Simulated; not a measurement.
## Charge state +1 of Ba_Mg in MgF2 (P4_2/mnm)

Aim: the structure, spin and electronic states of Ba_Mg in MgF2 (P4_2/mnm) with charge +1. The model is a cell of 72 host atoms with 1 Mg taken out and 1 Ba put in.

Method: plane-wave PAW DFT, PBEsol; relaxation and single points of a defect supercell at fixed charge in a uniform background.

### 1. Set-up

The cell holds 72 atoms: 23 Mg, 48 F and 1 Ba. Cell: a = 9.279 Å, b = 9.279 Å, c = 9.191 Å, α = 90.0°, β = 90.0°, γ = 90.0°. It derives from MgF2 (space group P4_2/mnm). Nearest the centre at fractional (0.500, 0.500, 0.667): Ba68 at 0.00 Å, F15 at 1.99 Å, F71 at 1.99 Å, F28 at 2.00 Å, F54 at 2.00 Å, F34 at 2.00 Å, F48 at 2.00 Å, Mg62 at 3.06 Å. The cell carries charge +1.

Known beforehand: the electronic dielectric constant, (2.03, 2.03, 2.06), and the static one, (5.73, 5.73, 4.84), from a response run on this crystal (DFPT, PBEsol) at that run's own cell.

The cell's shortest repeat is 9.2 Å.

Spin is on, and the cell's moment is fixed at 1 μB.

### 2. Relaxation, PBEsol

Random displacements of about 0.05 Å break the site symmetry at the start, so that the relaxation can reach a distorted minimum if there is one. Forces are taken at one point at (¼, ¼, ¼). The cell holds 1 electron fewer than the neutral one, with a uniform background that keeps it neutral on the whole. The electron count is odd, so at least one spin is unpaired; this run locks the moment at 1 μB.

A first try with fixed occupations did not converge (178 cycles in all, 4.6 min). This run has a Fermi–Dirac width of 0.01 eV.

The input, qp1_M1.relax_smeared/input.yaml:

```yaml
crystal:
  lattice:
    - [9.27873723, 0.0, 0.0]
    - [0.0, 9.27873723, 0.0]
    - [0.0, 0.0, 9.19092355]
  atoms:
    - { symbol: Mg, position: [0.25, 0.25, 0.16666667] }
    - { symbol: Mg, position: [0.0, 0.0, 0.0] }
    - { symbol: F, position: [0.34826869, 0.34826869, 0.0] }
    - { symbol: F, position: [0.40173131, 0.09826869, 0.16666667] }
    - { symbol: F, position: [0.15173131, 0.15173131, 0.0] }
    - { symbol: F, position: [0.09826869, 0.40173131, 0.16666667] }
    - { symbol: Mg, position: [0.25, 0.25, 0.5] }
    - { symbol: Mg, position: [0.0, 0.0, 0.33333333] }
    - { symbol: F, position: [0.34826869, 0.34826869, 0.33333333] }
    - { symbol: F, position: [0.40173131, 0.09826869, 0.5] }
    - { symbol: F, position: [0.15173131, 0.15173131, 0.33333333] }
    - { symbol: F, position: [0.09826869, 0.40173131, 0.5] }
    - { symbol: Mg, position: [0.25, 0.25, 0.83333333] }
    - { symbol: Mg, position: [0.0, 0.0, 0.66666667] }
    - { symbol: F, position: [0.34826869, 0.34826869, 0.66666667] }
    - { symbol: F, position: [0.40173131, 0.09826869, 0.83333333] }
    - { symbol: F, position: [0.15173131, 0.15173131, 0.66666667] }
    - { symbol: F, position: [0.09826869, 0.40173131, 0.83333333] }
    - { symbol: Mg, position: [0.25, 0.75, 0.16666667] }
    - { symbol: Mg, position: [0.0, 0.5, 0.0] }
    - { symbol: F, position: [0.34826869, 0.84826869, 0.0] }
    - { symbol: F, position: [0.40173131, 0.59826869, 0.16666667] }
    - { symbol: F, position: [0.15173131, 0.65173131, 0.0] }
    - { symbol: F, position: [0.09826869, 0.90173131, 0.16666667] }
    - { symbol: Mg, position: [0.25, 0.75, 0.5] }
    - { symbol: Mg, position: [0.0, 0.5, 0.33333333] }
    - { symbol: F, position: [0.34826869, 0.84826869, 0.33333333] }
    - { symbol: F, position: [0.40173131, 0.59826869, 0.5] }
    - { symbol: F, position: [0.15173131, 0.65173131, 0.33333333] }
    - { symbol: F, position: [0.09826869, 0.90173131, 0.5] }
    - { symbol: Mg, position: [0.25, 0.75, 0.83333333] }
    - { symbol: Mg, position: [0.0, 0.5, 0.66666667] }
    - { symbol: F, position: [0.34826869, 0.84826869, 0.66666667] }
    - { symbol: F, position: [0.40173131, 0.59826869, 0.83333333] }
    - { symbol: F, position: [0.15173131, 0.65173131, 0.66666667] }
    - { symbol: F, position: [0.09826869, 0.90173131, 0.83333333] }
    - { symbol: Mg, position: [0.75, 0.25, 0.16666667] }
    - { symbol: Mg, position: [0.5, 0.0, 0.0] }
    - { symbol: F, position: [0.84826869, 0.34826869, 0.0] }
    - { symbol: F, position: [0.90173131, 0.09826869, 0.16666667] }
    - { symbol: F, position: [0.65173131, 0.15173131, 0.0] }
    - { symbol: F, position: [0.59826869, 0.40173131, 0.16666667] }
    - { symbol: Mg, position: [0.75, 0.25, 0.5] }
    - { symbol: Mg, position: [0.5, 0.0, 0.33333333] }
    - { symbol: F, position: [0.84826869, 0.34826869, 0.33333333] }
    - { symbol: F, position: [0.90173131, 0.09826869, 0.5] }
    - { symbol: F, position: [0.65173131, 0.15173131, 0.33333333] }
    - { symbol: F, position: [0.59826869, 0.40173131, 0.5] }
    - { symbol: Mg, position: [0.75, 0.25, 0.83333333] }
    - { symbol: Mg, position: [0.5, 0.0, 0.66666667] }
    - { symbol: F, position: [0.84826869, 0.34826869, 0.66666667] }
    - { symbol: F, position: [0.90173131, 0.09826869, 0.83333333] }
    - { symbol: F, position: [0.65173131, 0.15173131, 0.66666667] }
    - { symbol: F, position: [0.59826869, 0.40173131, 0.83333333] }
    - { symbol: Mg, position: [0.75, 0.75, 0.16666667] }
    - { symbol: Mg, position: [0.5, 0.5, 0.0] }
    - { symbol: F, position: [0.84826869, 0.84826869, 0.0] }
    - { symbol: F, position: [0.90173131, 0.59826869, 0.16666667] }
    - { symbol: F, position: [0.65173131, 0.65173131, 0.0] }
    - { symbol: F, position: [0.59826869, 0.90173131, 0.16666667] }
    - { symbol: Mg, position: [0.75, 0.75, 0.5] }
    - { symbol: Mg, position: [0.5, 0.5, 0.33333333] }
    - { symbol: F, position: [0.84826869, 0.84826869, 0.33333333] }
    - { symbol: F, position: [0.90173131, 0.59826869, 0.5] }
    - { symbol: F, position: [0.65173131, 0.65173131, 0.33333333] }
    - { symbol: F, position: [0.59826869, 0.90173131, 0.5] }
    - { symbol: Mg, position: [0.75, 0.75, 0.83333333] }
    - { symbol: Ba, position: [0.5, 0.5, 0.66666667] }
    - { symbol: F, position: [0.84826869, 0.84826869, 0.66666667] }
    - { symbol: F, position: [0.90173131, 0.59826869, 0.83333333] }
    - { symbol: F, position: [0.65173131, 0.65173131, 0.66666667] }
    - { symbol: F, position: [0.59826869, 0.90173131, 0.83333333] }
  host:
    repeats: [2, 2, 3]
    atoms:
      - { symbol: Mg, position: [0.5, 0.5, 0.5] }
      - { symbol: Mg, position: [0.0, 0.0, 0.0] }
      - { symbol: F, position: [0.69653738, 0.69653738, 0.0] }
      - { symbol: F, position: [0.80346262, 0.19653738, 0.5] }
      - { symbol: F, position: [0.30346262, 0.30346262, 0.0] }
      - { symbol: F, position: [0.19653738, 0.80346262, 0.5] }
total_charge: 1
basis:
  ecutwfc: 420
  xc_grid: 2
hamiltonian:
  xc: pbesol
  pseudopotentials: { kind: paw, paw: { folder: soft_1 }, xc_functional: pbe }
kpoints:
  mp_grid: { grid: [1, 1, 1], shift: [0.25, 0.25, 0.25] }
magnetization:
  spin_polarized: true
  initial_magnetization: 1
  spin_locking: { lock_magnetization: hard }
scf:
  occupations: { method: fermi_dirac, width: 0.01 }
  max_iter: 100
output:
  forces: true
  charged_corrections:
    epsilon: [2.03, 2.03, 2.06]
    static_epsilon: [5.73, 5.73, 4.84]
    defect_position: [0.5, 0.5, 0.666667]
relax:
  f_tol: 0.02
  max_steps: 80
  random_displacement: { amplitude: 0.05, seed: 8822 }
checkpoint:
  write: "../qp1_M1.relax_smeared.run"
  compress: false
  write_wavefunctions: true
  write_every: 100000
```

Started as:

```sh
dft run input.yaml --threads 4 --pin off --max-ram 7536MiB --backend cpu --events-out ev --progress --plain --runs-dir out
```

Numbers of over 12 decimals in the logs are rounded to 6 here.

The log of the run:

```text
[... repeated set-up lines and file paths are left out, and long positions are rounded to six places ...]
Engine: dft, aarch64-unknown-linux-gnu
Pseudopotentials: kind: paw
Pseudopotential: Mg, paw, valence charge 10, recommended cutoff 420 eV (normal), soft_1/Mg.paw
Pseudopotential: F, paw, valence charge 7, recommended cutoff 420 eV (normal), soft_1/F.paw
Pseudopotential: Ba, paw, valence charge 10, recommended cutoff 420 eV (normal), soft_1/Ba.paw
Functional definition: PBEsol
  exchange = pbesol_x
  correlation = pbesol_c
Crystal: 72 atoms, lattice volume = 791.292 Å³
Basis set: ecut = 420 eV, 15483 PW (Γ), exchange–correlation on 128×128×128 points (8 copies of the dense FFT grid, shifted against one another)
Bands: 360, of which v1, the nominal top of the filled ones, is band 288 counted from 1 (287 counted from 0)
Symmetry: 1 space group operations
k-points: 1
Non-local potential: Mg, projectors of the file, l = 0: 3, l = 1: 2, l = 2: 1
Non-local potential: F, projectors of the file, l = 0: 2, l = 1: 2, l = 2: 1
Non-local potential: Ba, projectors of the file, l = 0: 3, l = 1: 2, l = 2: 2, l = 3: 2
PAW form: soft (Blöchl's): semilocal exchange-correlation on the pseudo side does not see the compensation charge
PAW frozen core: Mg, regenerated for the run's functional, and the local potential with it (the file was generated under x = pbe(κ = 0.804, μ = 0.219515), c = pbe(β = 0.066725))
PAW frozen core: F, regenerated for the run's functional, and the local potential with it (the file was generated under x = pbe(κ = 0.804, μ = 0.219515), c = pbe(β = 0.066725))
PAW frozen core: Ba, regenerated for the run's functional, and the local potential with it (the file was generated under x = pbe(κ = 0.804, μ = 0.219515), c = pbe(β = 0.066725))
PAW one-centre angular grid: Mg, 110 points (default); XC on 64 Gauss nodes
PAW one-centre angular grid: F, 110 points (default); XC on 64 Gauss nodes
PAW one-centre angular grid: Ba, 194 points (default); XC on 64 Gauss nodes
Initial density: superposition of atomic densities (chi_scale 0.1, normalization cell, long waves kept (reshape's long-wave potential 0.15 eV rms))
Starting moments: Σ|m| = 1 μB on 72 of 72 sites
Initial wavefunctions: pseudopotential atomic-orbital guess
Functional: x = pbesol(κ = 0.804, μ = 0.123457), c = pbesol(β = 0.046)
SCF iter   1: F=—  HF=-88405.553107 eV  |F-HF|=—  |Δ(HF+E_count)|=         —  Δρ=6.13e-2 (↑5.80e-2 ↓6.13e-2)  dr2=9.07e1  dr2_m=1.87e-1  M=1.000 μB ∫|m|=1.049 μB  β_m=0.30  ethr=3.10e-3  ⟨swp⟩=7.0  Hψ=3308  notcnv=0  defer=54
preconditioner: auto → Resta (q_TF=auto, 2.587 Å⁻¹)  ε∞=3.2  [insulator: Δε(μ)=0.167 eV  Ē_g=17.656 eV  σ=0.010 eV  W_gap=1.00  n_scr=250 (ndim 8)  ℏωp=26.0 eV  f_vac=0.002  D(μ)=0.05/eV (n_scr^D=0)  ε∞_Penn≈3.2]
spin=Collinear: Resta preconditioning applied to the charge; magnetization (m = ρ↑ − ρ↓) channel mixes plain (no charge-response kernel on spin).
SCF iter   2: F=—  HF=-88385.145648 eV  |F-HF|=—  |Δ(HF+E_count)|=    2.04e1  Δρ=3.60e-2 (↑3.43e-2 ↓3.60e-2)  dr2=3.37e1  dr2_m=1.27e-1  M=1.000 μB ∫|m|=1.058 μB  β_m=0.48  ethr=3.10e-3  ⟨swp⟩=2.0  Hψ=1366  notcnv=0  defer=136
SCF iter   3: F=—  HF=-88376.589777 eV  |F-HF|=—  |Δ(HF+E_count)|=    8.56e0  Δρ=2.13e-2 (↑1.27e-2 ↓2.13e-2)  dr2=6.99e0  dr2_m=4.90e-1  M=1.000 μB ∫|m|=1.112 μB  β_m=0.55  ethr=3.10e-3  ⟨swp⟩=3.0  Hψ=1372  notcnv=0  defer=136
SCF iter   4: F=—  HF=-88376.013598 eV  |F-HF|=—  |Δ(HF+E_count)|=   5.76e-1  Δρ=1.72e-2 (↑7.78e-3 ↓1.72e-2)  dr2=3.29e0  dr2_m=2.76e-1  M=1.000 μB ∫|m|=1.096 μB  β_m=0.50  ethr=1.22e-3  ⟨swp⟩=2.0  Hψ=1227  notcnv=0  defer=136
SCF iter   5: F=—  HF=-88375.284133 eV  |F-HF|=—  |Δ(HF+E_count)|=   7.29e-1  Δρ=9.09e-3 (↑2.80e-3 ↓9.09e-3)  dr2=6.05e-1  dr2_m=1.46e-1  M=1.000 μB ∫|m|=1.087 μB  β_m=0.68  ethr=5.72e-4  ⟨swp⟩=3.0  Hψ=992  notcnv=0  defer=136
SCF iter   6: F=—  HF=-88375.263447 eV  |F-HF|=—  |Δ(HF+E_count)|=   2.07e-2  Δρ=1.39e-2 (↑1.01e-3 ↓1.39e-2)  dr2=1.12e0  dr2_m=3.42e-1  M=1.000 μB ∫|m|=1.070 μB  β_m=0.57  ethr=1.05e-4  ⟨swp⟩=2.0  Hψ=1178  notcnv=0  defer=136
SCF iter   7: F=—  HF=-88375.249713 eV  |F-HF|=—  |Δ(HF+E_count)|=   1.37e-2  Δρ=5.65e-3 (↑8.68e-4 ↓5.65e-3)  dr2=2.08e-1  dr2_m=5.58e-2  M=1.000 μB ∫|m|=1.072 μB  β_m=0.49  ethr=1.05e-4  ⟨swp⟩=3.0  Hψ=745  notcnv=0  defer=136
SCF iter   8: F=—  HF=-88375.243586 eV  |F-HF|=—  |Δ(HF+E_count)|=   6.13e-3  Δρ=4.27e-3 (↑4.25e-4 ↓4.27e-3)  dr2=1.13e-1  dr2_m=3.28e-2  M=1.000 μB ∫|m|=1.061 μB  β_m=0.60  ethr=3.62e-5  ⟨swp⟩=2.0  Hψ=714  notcnv=0  defer=136
SCF iter   9: F=—  HF=-88375.241749 eV  |F-HF|=—  |Δ(HF+E_count)|=   1.84e-3  Δρ=1.57e-3 (↑2.24e-4 ↓1.57e-3)  dr2=1.53e-2  dr2_m=4.13e-3  M=1.000 μB ∫|m|=1.047 μB  β_m=0.50  ethr=1.96e-5  ⟨swp⟩=2.5  Hψ=738  notcnv=0  defer=136
SCF iter  10: F=—  HF=-88375.242021 eV  |F-HF|=—  |Δ(HF+E_count)|=   2.72e-4  Δρ=1.71e-3 (↑1.06e-4 ↓1.71e-3)  dr2=1.70e-2  dr2_m=5.23e-3  M=1.000 μB ∫|m|=1.047 μB  β_m=0.62  ethr=2.66e-6  ⟨swp⟩=2.0  Hψ=779  notcnv=0  defer=136
SCF iter  11: F=—  HF=-88375.241888 eV  |F-HF|=—  |Δ(HF+E_count)|=   1.33e-4  Δρ=5.04e-4 (↑2.44e-5 ↓5.04e-4)  dr2=1.47e-3  dr2_m=4.54e-4  M=1.000 μB ∫|m|=1.049 μB  β_m=0.60  ethr=2.66e-6  ⟨swp⟩=1.5  Hψ=585  notcnv=0  defer=136
SCF iter  12: F=—  HF=-88375.243711 eV  |F-HF|=—  |Δ(HF+E_count)|=   1.82e-3  Δρ=1.60e-4 (↑2.09e-5 ↓1.60e-4)  dr2=1.63e-4  dr2_m=4.45e-5  M=1.000 μB ∫|m|=1.049 μB  β_m=0.61  ethr=2.56e-7  ⟨swp⟩=2.0  Hψ=586  notcnv=0  defer=136
SCF iter  13: F=-88375.243715 eV  HF=-88375.243714 eV  |F-HF|=4.29e-7  |Δ(HF+E_count)|=   2.76e-6  Δρ=7.24e-6 (↑6.54e-6 ↓7.24e-6)  dr2=1.16e-6  dr2_m=1.93e-8  M=1.000 μB ∫|m|=1.049 μB  ethr=1.74e-9  ⟨swp⟩=2.5  Hψ=1988  notcnv=0
SCF 1 converged in 13 iterations: F = -88375.243715 eV  dr2 = 1.16e-6
  greatest PAW one-centre occupation: 1.000 electrons in one spin orbital (limit 2), on the Mg atom at site 37 (counted from 0), in its partial waves of l = 0
relax step   1: F+E_penalty+E_count = -88375.24371468 eV  Δ(F+E_penalty+E_count) = +0.000e0 eV  max|allowed force component| = 6.644e0 eV/Å  Δτ_max = 0.0000 Å  (13 SCF iters, dr2 threshold 1.00e-5 eV, accepted)
[... the SCF cycles and remarks between the steps are left out from here to the last step ...]
relax step   2: F+E_penalty+E_count = -88380.73792277 eV  Δ(F+E_penalty+E_count) = -5.494e0 eV  max|allowed force component| = 2.079e0 eV/Å  Δτ_max = 0.1971 Å  (13 SCF iters, dr2 threshold 1.00e-4 eV, accepted)
[...]
SCF iter   5: F=—  HF=-88382.648549 eV  |F-HF|=—  |Δ(HF+E_count)|=   4.99e-5  Δρ=1.30e-4 (↑4.35e-5 ↓1.30e-4)  dr2=1.50e-4  dr2_m=2.95e-5  M=1.000 μB ∫|m|=1.074 μB  β_m=0.22  ethr=1.73e-7  ⟨swp⟩=2.0  Hψ=780  notcnv=0  defer=136
SCF iter   6: F=—  HF=-88382.648538 eV  |F-HF|=—  |Δ(HF+E_count)|=   1.10e-5  Δρ=3.38e-5 (↑3.15e-5 ↓3.38e-5)  dr2=1.33e-5  dr2_m=2.02e-6  M=1.000 μB ∫|m|=1.074 μB  β_m=0.27  ethr=2.61e-8  ⟨swp⟩=1.5  Hψ=585  notcnv=0  defer=136
SCF iter   7: F=—  HF=-88382.650373 eV  |F-HF|=—  |Δ(HF+E_count)|=   1.84e-3  Δρ=2.02e-5 (↑1.92e-5 ↓2.02e-5)  dr2=4.83e-6  dr2_m=6.59e-7  M=1.000 μB ∫|m|=1.074 μB  β_m=0.39  ethr=2.32e-9  ⟨swp⟩=2.0  Hψ=608  notcnv=0  defer=136
SCF iter   8: F=—  HF=-88382.650374 eV  |F-HF|=—  |Δ(HF+E_count)|=   1.42e-6  Δρ=8.25e-6 (↑5.14e-6 ↓8.25e-6)  dr2=8.76e-7  dr2_m=7.93e-8  M=1.000 μB ∫|m|=1.074 μB  β_m=0.39  ethr=8.40e-10  ⟨swp⟩=2.0  Hψ=1110  notcnv=0  defer=136
SCF iter   9: F=—  HF=-88382.650375 eV  |F-HF|=—  |Δ(HF+E_count)|=   1.80e-7  Δρ=4.58e-6 (↑2.17e-6 ↓4.58e-6)  dr2=2.44e-7  dr2_m=2.58e-8  M=1.000 μB ∫|m|=1.074 μB  β_m=0.39  ethr=1.52e-10  ⟨swp⟩=2.0  Hψ=1093  notcnv=0  defer=136
iter 10 did not close the SCF: its close was put off for a magnetic moment that had not settled (scf_convergence_deferred on its scf_iter line)
SCF iter  10: F=-88382.650375 eV  HF=-88382.650375 eV  |F-HF|=1.29e-8  |Δ(HF+E_count)|=   2.84e-8  Δρ=2.50e-6 (↑1.62e-6 ↓2.50e-6)  dr2=7.18e-8  dr2_m=8.29e-9  M=1.000 μB ∫|m|=1.074 μB  β_m=0.48  ethr=1.74e-11  ⟨swp⟩=3.0  Hψ=1820  notcnv=0
iter 11 did not close the SCF: its close was put off for a magnetic moment that had not settled (scf_convergence_deferred on its scf_iter line)
SCF iter  11: F=-88382.650375 eV  HF=-88382.650375 eV  |F-HF|=6.38e-8  |Δ(HF+E_count)|=   3.52e-8  Δρ=3.08e-6 (↑9.68e-7 ↓3.08e-6)  dr2=9.59e-8  dr2_m=1.35e-8  M=1.000 μB ∫|m|=1.074 μB  β_m=0.40  ethr=1.25e-11  ⟨swp⟩=2.0  Hψ=1687  notcnv=0
iter 12 did not close the SCF: its close was put off for a magnetic moment that had not settled (scf_convergence_deferred on its scf_iter line)
SCF iter  12: F=-88382.650375 eV  HF=-88382.650375 eV  |F-HF|=2.98e-9  |Δ(HF+E_count)|=   3.45e-9  Δρ=8.91e-7 (↑4.16e-7 ↓8.91e-7)  dr2=9.51e-9  dr2_m=9.53e-10  M=1.000 μB ∫|m|=1.074 μB  β_m=0.39  ethr=1.25e-11  ⟨swp⟩=2.0  Hψ=1686  notcnv=0
SCF iter  13: F=-88382.650375 eV  HF=-88382.650375 eV  |F-HF|=2.12e-9  |Δ(HF+E_count)|=   1.85e-9  Δρ=6.09e-7 (↑1.86e-7 ↓6.09e-7)  dr2=3.88e-9  dr2_m=5.51e-10  M=1.000 μB ∫|m|=1.074 μB  ethr=1.65e-12  ⟨swp⟩=1.0  Hψ=1604  notcnv=0
SCF 17 converged in 13 iterations: F = -88382.650375 eV  dr2 = 3.88e-9
relax step  17: F+E_penalty+E_count = -88382.65037465 eV  Δ(F+E_penalty+E_count) = -3.322e-4 eV  max|allowed force component| = 5.882e-3 eV/Å  Δτ_max = 0.0231 Å  (13 SCF iters, accepted)
NSCF: frozen V_eff on 1 k-points
the band table was solved once a step of the walk had ended and its energy, with any forces and stress, was formed, with the checks that follow a solve (2685 applications of the Hamiltonian). They found nothing against the state; [...]
SCF converged after 13 iterations
Stability checked in part: among states of this total moment the steps that led to this state did not find it unstable. No probe was made; neither looks for a lower state of another moment (fixed_total_moment; see scf.lower_state_search)
Magnetization: 1.0000 μB (288.0000 up, 287.0000 down)
Absolute magnetization: 1.0744 μB (∫|ρ↑−ρ↓|, with the PAW one-centre terms)
Spin contamination: 0.0003 ħ² per cell (⟨S²⟩ above its minimum at these occupations)
Per-site moments (μB) at R_I (Å): [(-0.000149629, 0.819681), (-5.7765420774526726e-5, 0.811821), (0.010044, 0.822331), [... 69 left out ...]
Free energy (F): -88382.650375 eV
Harris-Foulkes:  -88382.650375 eV  (|F-HF|=2.12e-9)
Internal energy: -88382.642157 eV  (E = F + TS)
E sigma→0 (E₀):  -88382.646266 eV
Entropy (-TS):   -0.008218 eV (-0.114 meV/atom)
Fermi energy:    2.521502 (↑ 6.317626, ↓ 2.521380) eV
--- Per-component energies (eV) ---
  E_band       = -9402.069820
  E_kinetic    = 11339.894814
  E_local      = -65274.122387  (includes V_loc(G=0)·N_el)
  E_nonlocal   = 8788.702050
  E_hartree    = 22951.737925
  E_xc         = -4474.273407
  E_vxc        = -5653.491744  (∫ρ·V_xc dr)
  E_paw        = -21292.111176  (= ΣΔE_a)
  E_vpaw       = -4506.556924  (= ΣTr[D̂ρ^β])
  E_aug_tail   = 0.028908  (compensation charges beyond the density's cutoff)
  E_ewald      = -40426.041402
  E_core_change = 3.542519  (= ΣΔE_core)
  E_smearing   = -0.008218  (= −TS)
  E_closure    = -0.000000  (closes the sum)
  E_deformation_potential = 13.412691  (in the stress; not in F)
  Σ components = -88382.650375   (vs F -88382.650375, Δ=0.00e0)
--- Forces (eV/Å), atoms counted from 1 ---
  atom   1  Mg    -0.00001003     0.00112451     0.00091448
  atom   2  Mg    -0.00193273    -0.00129582    -0.00064376
  [... 12 atoms left out ...]
  atom  15  F     -0.00141359     0.00230292     0.00107168
  [... 12 atoms left out ...]
  atom  28  F     -0.00174355    -0.00074193     0.00272252
  [... 5 atoms left out ...]
  atom  34  F     -0.00176731     0.00114885    -0.00292286
  atom  35  F      0.00182022    -0.00133342    -0.00091988
  [... 12 atoms left out ...]
  atom  48  F      0.00296018    -0.00022085     0.00288920
  [... 5 atoms left out ...]
  atom  54  F      0.00218035    -0.00243718    -0.00089850
  [... 1 atom left out ...]
  atom  56  Mg     0.00114438     0.00085107    -0.00089670
  [... 5 atoms left out ...]
  atom  62  Mg    -0.00063794     0.00153356     0.00316456
  [... 5 atoms left out ...]
  atom  68  Ba    -0.00088776     0.00410869    -0.00254797
  [... 2 atoms left out ...]
  atom  71  F      0.00502452     0.00258561    -0.00202795
  [... 1 atom left out ...]
  max |Σ_I F_I| component: 2.84e-5 eV/Å
--- Charged-cell corrections in eV (Makov–Payne, q = +1.000 e, ε = [5.730, 5.730, 4.840]) ---
  F (periodic)     = -88382.650375  (uncorrected; the corrections below are reported, never added to it)
  E_corr1          = +0.406973  (monopole, q²α_M/2ε̄L, of the cell on which ε is isotropic)
  F Makov-Payne    = -88382.243402  (F + E_corr1; no measured alignment; for a localised charge, not one spread in a band: unchecked)
  no potential alignment in this run, which stands beside a crystal: run the host's input off dft write-host-input, and read the two finished runs by dft place-levels (neither reads a slab, a wire or a sheet, whose cell leaves a vacuum)
--- Band table (eV) ---
  k-point 0 ↑: bands = ["-68.0632", "-68.0621", "-67.8888", "-67.8874", [... 352 left out ...] "17.9014", "17.9497", "18.0447", "18.0688"]
  k-point 0 ↓: bands = ["-68.0636", "-68.0624", "-67.8889", "-67.8875", [... 352 left out ...] "17.9074", "17.9608", "18.0505", "18.0754"]
--- Relaxed structure (17 steps of the walk, 17 accepted, 0 SCFs on fresh bases) ---
  F+E_penalty+E_count = -88382.65037465 eV   max|allowed force component| = 5.882e-3 eV/Å
  atoms:
    - { symbol: Mg, position: [0.248879, 0.253895, 0.166901] }
    - { symbol: Mg, position: [0.001891, -0.001755, 0.002044] }
    [... 12 atoms left out ...]
    - { symbol: F, position: [0.309775, 0.344951, 0.667684] }
    [... 12 atoms left out ...]
    - { symbol: F, position: [0.395565, 0.602470, 0.478123] }
    [... 5 atoms left out ...]
    - { symbol: F, position: [0.397955, 0.604851, 0.854471] }
    - { symbol: F, position: [0.152367, 0.651498, 0.666235] }
    [... 12 atoms left out ...]
    - { symbol: F, position: [0.624032, 0.387255, 0.440085] }
    [... 5 atoms left out ...]
    - { symbol: F, position: [0.613404, 0.376643, 0.892490] }
    [... 1 atom left out ...]
    - { symbol: Mg, position: [0.494416, 0.504631, 0.011058] }
    [... 5 atoms left out ...]
    - { symbol: Mg, position: [0.495926, 0.506116, 0.321523] }
    [... 5 atoms left out ...]
    - { symbol: Ba, position: [0.534336, 0.466464, 0.666306] }
    [... 2 atoms left out ...]
    - { symbol: F, position: [0.655280, 0.691299, 0.664927] }
    [... 1 atom left out ...]
```

Run time: 11 min. Hardware: 4 threads of Arm Neoverse V2, shared host; peak memory 3.2 GiB; 42 min of CPU time.

(Part 1 of 2 ends here.)

[Logs are printed without paths, hosts, clocks, repeated set-up lines and the standing remarks that a program may print on its own settings, such as how far it seeks lower states.]

[Hosts, paths, dates, database ids (printed as entryN), source tags and the programs' standing remarks are cut or masked in the printed files.]

[A defect's name tells the site on which it was built; relaxed atoms can leave that site.]

[For some hosts the program warned that the k-mesh of the response run may be too coarse for force constants and the static dielectric constant; such warnings are not shown here.]
